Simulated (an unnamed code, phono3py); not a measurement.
Entries from a set of simulations; values are calculated unless marked as measured.

### GaP (F-43m): solver, mesh and scattering choices in phono3py

It takes space group F-43m (No. 216, cubic). The conventional cell has a = 5.452 Å, b = 5.452 Å, c = 5.452 Å, α = 90.00°, β = 90.00°, γ = 90.00°. Nearest to Ga lie 4 P at 2.36 Å. Nearest to P lie 4 Ga at 2.36 Å. Farther neighbours are not listed.

```yaml
method: DFT r2SCAN, scalar-relativistic, plane waves, PAW; PAW set soft_1; phono3py on the unnamed code's force constants (and 1 further level or step)
program: the unnamed code and phono3py 4.10.0
settings_of_one_run: third order supercell 3×3×3, 6×6×6 supercell, pair cutoff 4.67 Å, dipole term on, q-mesh of the transport sums 19×19×19, isotopes natural, solver RTA, delta function tetrahedron
notes: The last step of the mesh series (23 to 29) moves κ at 300 K by +7.0 %, while the coarsest mesh gives 52 % of the densest value. A measured thermal conductivity near room temperature is 100 W/m/K (arXiv:1611.05714); the calculated 129 W/m/K differs by +29 %. Four-phonon, defect and boundary scattering, which are left out, would lower the calculated value; thermal expansion is left out too.
kappa_at_300_k_rta_natural_isotopes_mesh_19x19x19: 126 W/m/K
kappa_at_300_k_rta_pure_mesh_19x19x19: 146 W/m/K
kappa_at_300_k_lbte_mesh_19x19x19: 129 W/m/K
kappa_at_300_k_with_coherences_mesh_19x19x19: 127 W/m/K
kappa_at_300_k_no_dipole_term_mesh_19x19x19: 128 W/m/K
```

On these constants κ of GaP at 300 K is 126 W/(m K) in the base run, by relaxation time; smearing and coherences move that between 116 and 127. The full solution gives 129 W/(m K) (phono3py, mesh 19×19×19). On the same constants and mesh the unnamed code's figure, which includes its coherence part, and phono3py's, which doesn't, differ by up to 1.0 %; with phono3py's own coherence part added, which is defined differently, the largest difference is 0.52 %.

Wall times in the study that this comes from, which may hold more runs than are used here (r2SCAN, GaP, 2 atoms in the unit cell, third-order supercell 3×3×3), on shared hosts:

| program | run | k-mesh | cutoff | q-mesh | supercell | dense mesh | hardware | runs | wall time |
| --- | --- | --- | --- | --- | --- | --- | --- | --- | --- |
| phono3py | three-phonon scattering from given force constants | – | – | – | 6×6×6 | 19×19×19 | 8 threads of Arm Neoverse V2 | 10 | 23 s to 5.4 min each |
| phono3py | three-phonon scattering from given force constants (altered settings) | – | – | – | 6×6×6 | 5×5×5 | 8 threads of Arm Neoverse V2 | 1 | 1.7 s |
| phono3py | three-phonon scattering from given force constants (altered settings) | – | – | – | 6×6×6 | 7×7×7 | 8 threads of Arm Neoverse V2 | 1 | 1.7 s |
| phono3py | three-phonon scattering from given force constants (altered settings) | – | – | – | 6×6×6 | 11×11×11 | 8 threads of Arm Neoverse V2 | 1 | 2.8 s |
| phono3py | three-phonon scattering from given force constants | – | – | – | 6×6×6 | 13×13×13 | 8 threads of Arm Neoverse V2 | 1 | 4.7 s |
| phono3py | three-phonon scattering from given force constants | – | – | – | 6×6×6 | 17×17×17 | 8 threads of Arm Neoverse V2 | 1 | 16 s |
| phono3py | three-phonon scattering from given force constants | – | – | – | 6×6×6 | 23×23×23 | 8 threads of Arm Neoverse V2 | 2 | 1.7 to 86 s each |
| phono3py | three-phonon scattering from given force constants | – | – | – | 6×6×6 | 29×29×29 | 8 threads of Arm Neoverse V2 | 1 | 5.5 min |
| phono3py | three-phonon scattering from given force constants (altered settings) | – | – | – | 6×6×6 | 19×19×19 | 8 threads of Arm Neoverse V2 | 1 | 23 s |
| phono3py | three-phonon scattering from given force constants (altered settings) | – | – | – | 6×6×6 | – | 8 threads of Arm Neoverse V2 | 1 | 2.5 s |
| unnamed code | finite-displacement phonons and thermal conductivity | 12×12×12 | 500 eV | 6×6×6 | – | 19×19×19 | 1 × NVIDIA GB200 (shared by up to 2 runs) with 18 threads of Arm Neoverse V2 | 1 | 15 min |

Each time is that of one step. Some steps read the files of earlier runs, which need not all be listed here.

[Logs are printed without paths, hosts, clocks, repeated set-up lines and the standing remarks that a program may print on its own settings, such as how far it seeks lower states.]

[Hosts, paths, dates, database ids (printed as entryN), source tags and the programs' standing remarks are cut or masked in the printed files.]

[A step with changed settings may run another functional than the one named; its input shows which.]
